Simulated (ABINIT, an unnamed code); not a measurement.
# A GW run on HgO (P3_121) in ABINIT, with inputs changed

Aim: change inputs of a GW run on HgO (P3_121) and see what moves.

Main program and level: ABINIT 10.8.3; PBEsol and many-body steps on it, plane waves.

This is a report of a sequence of runs, with most program output left out.

## Step 1: Starting point

The structure is trigonal, space group P3_121 (No. 152). The conventional cell has a = 3.615 Å, b = 3.615 Å, c = 8.835 Å, α = 90.00°, β = 90.00°, γ = 120.00°. Nearest to Hg lie 2 O at 2.06 Å. Nearest to O lie 2 Hg at 2.06 Å. Farther neighbours and most contacts between anions are not listed.

The cell and positions are those that the Materials Project relaxed with its own functionals (PBE, PBE+U or r2SCAN), kept fixed. Spin-orbit coupling is left out unless a step names it.

## Step 2: Screening, 3×3×2 mesh, 160 bands, screening to 141.5 eV

This step: ABINIT 10.8.3; RPA screening on PBEsol, plane waves, norm-conserving pseudopotentials.

The RPA dielectric matrix is built and inverted for each q.

Input file run.abi:

```
acell 3*1.0 Angstrom
rprim 
  3.614986260917 0.000000000021 0.000000000000
  -1.807493130477 3.130669936275 0.000000000000
  0.000000000000 0.000000000000 8.835367634000
ntypat 2
znucl 80 8
natom 6
typat 1 1 1 2 2 2
xred 
  0.240272300000 0.240272300000 0.500000000000
  0.000000000000 0.759727700000 0.166666666667
  0.759727700000 -0.000000000000 0.833333333333
  0.540606440000 0.540606440000 0.000000000000
  0.000000000000 0.459393560000 0.666666666667
  0.459393560000 -0.000000000000 0.333333333333
pp_dirpath "pseudos"
pseudos "Hg.upf, O.upf"
ecut 36
ngkpt 3 3 2
nshiftk 1
shiftk 0 0 0
kptopt 1
chksymbreak 0
istwfk *1
occopt 1
irdwfk 1
optdriver 3
nband 160
ecuteps 5.2
inclvkb 2
awtr 1
symchi 1
indata_prefix "in"
outdata_prefix "out"
tmpdata_prefix "tmp"
```

Launch:

```bash
$ OMP_NUM_THREADS=1 mpirun -n 8 abinit run.abi > log
```

Elapsed: 62 s, on 8 MPI ranks of Arm Neoverse V2, shared host; peak memory 3.2 GiB; 8.2 min of CPU time.

Numbers from this step:

| Item | Value |
| --- | --- |
| ε∞ with local fields, on this mesh, along the program's q direction | 5.653 |
| the same without local fields | 6.690 |
| plasma frequency | 32.80 eV |
| plane waves in the screening matrix | 413 |

Local fields lower ε∞ by 16 %. On a Γ-centred mesh this coarse the value itself is usually too large, while a short band sum pulls it down.

## Step 3: Base

The self-energy is evaluated for the states that the input lists, and the levels follow from it, in one-shot runs by the linearised quasiparticle equation.

This step: G0W0 on PBEsol, plane waves, norm-conserving pseudopotentials.

Edit run.abi of step 2 so:

```diff
@@ -27,8 +27,17 @@
 irdwfk 1
-optdriver 3
+optdriver 4
 nband 160
+gwcalctyp 0
+ecutsigx 36
+symsigma 1
+nkptgw 2
+kptgw 
+  0.3333333333 0.0000000000 0.5000000000
+  0.0000000000 0.0000000000 0.0000000000
+bdgw 
+  38 41
+  38 42
 ecuteps 5.2
-inclvkb 2
-awtr 1
-symchi 1
+irdscr 1
+ppmodel 1
 indata_prefix "in"
```

The job ended after 14 s (8 MPI ranks; peak memory 2 GiB; 1.9 min of CPU time).

Numbers from this step:

| Quantity | Value |
| --- | --- |
| G0W0 gap on the points computed | 2.351 eV |
| starting gap on the mesh | 1.331 eV |
| k of the valence top | 0, 0, 0 |
| k of the conduction bottom | 0, 0, 0 |
| Z at the valence top | 0.776 |
| Z at the conduction bottom | 0.802 |
| least direct G0W0 gap on the computed points | 2.351 eV |

The gap on the mesh goes from 1.33 eV to 2.35 eV, a correction of +1.02 eV.

## Step 4: Fewer bands in the self-energy

Edit run.abi of step 3 so:

```diff
@@ -28,3 +28,3 @@
 optdriver 4
-nband 160
+nband 49
 gwcalctyp 0
```

Wall time 7.1 s (8 MPI ranks); peak memory 1.7 GiB.

This step gave:

```yaml
g0w0_gap_on_the_points_computed: 2.375 eV
starting_gap_on_the_mesh: 1.331 eV
k_of_the_valence_top: 0.3333, 0, 0.5
k_of_the_conduction_bottom: 0, 0, 0
z_at_the_valence_top: 0.795
z_at_the_conduction_bottom: 0.814
least_direct_g0w0_gap_on_the_computed_points: 2.380 eV
```

## Step 5: Exchange cutoff of one hartree

Edit run.abi of step 4 so:

```diff
@@ -28,5 +28,5 @@
 optdriver 4
-nband 49
+nband 160
 gwcalctyp 0
-ecutsigx 36
+ecutsigx 1
 symsigma 1
```

It took 3.3 s on 8 MPI ranks; peak memory 1.4 GiB.

The run ended normally, though the input holds a fault or crude settings.

The fault put into this input: exchange cutoff of one hartree. It printed a gap of 2.75 eV, an artefact of the input.

## Step 6: Side by side

Times are wall times on 8 MPI ranks of Arm Neoverse V2, shared host, good to a factor of about two. A run's time includes the screening step that it read.

```csv
run,mesh,bands,screening cutoff (eV),DFT gap (eV),gap on the mesh (eV),direct (eV),ε∞ used,time
base,3×3×2,160,141.5,1.331,2.351,2.351,5.65,76 s
fewer bands in the self-energy,3×3×2,49,141.5,1.331,2.375,2.380,5.65,69 s
```

## Step 7: Outcome

```
base                           : 2.351 eV
fewer bands in the self-energy : 2.375 eV
known limits                   : not at the basis limit; d shell near the gap, gap tends to lie low; no spin-orbit coupling; coarse k mesh
```

Fewer bands in the self-energy: +0.024 eV against base (keys changed: nband). Bands and cutoff are finite, so the gap is not at the basis limit. The miss can reach some tenths of an eV and take either sign; the mesh is an error of its own. In the G0W0 runs levels were corrected at 2 k points alone, so a gap called «on the mesh» is the least over those, and an edge elsewhere would be missed. A denser mesh or path gives a starting gap of 1.21 eV: the GW mesh misses a band edge, so its gaps are not the fundamental one. The 3×3×2 mesh is coarse for this cell, which bears on the long-range parts of exchange and screening. A d shell, filled or nearly so, lies near the gap. One-shot GW converges very slowly in bands there, not always from below, and on a semilocal start the gap tends to come out low; starts rich in exact exchange can overshoot instead. The many-body steps are scalar-relativistic: spin-orbit coupling is not in them.

[Paths, hosts, dates, memory and timing lines, banners, echoed tables and standing remarks are left out of the program output.]

[Logs are printed without paths, hosts, clocks, repeated set-up lines and the standing remarks that a program may print on its own settings, such as how far it seeks lower states.]

[Runs of the session that timed out or met a known fault of the program may be left out.]

[Hosts, paths, dates, database ids (printed as entryN), source tags and the programs' standing remarks are cut or masked in the printed files.]

[G0W0 gaps are taken among the corrected bands and points alone; a level outside them can change the order at an edge.]

[Where the unnamed code stands beside ABINIT at settings called matched, ABINIT's density can come from a denser mesh and the files from another edition; pairs whose starting gaps differed by over 0.03 eV were left out, so agreement reads better than it is.]
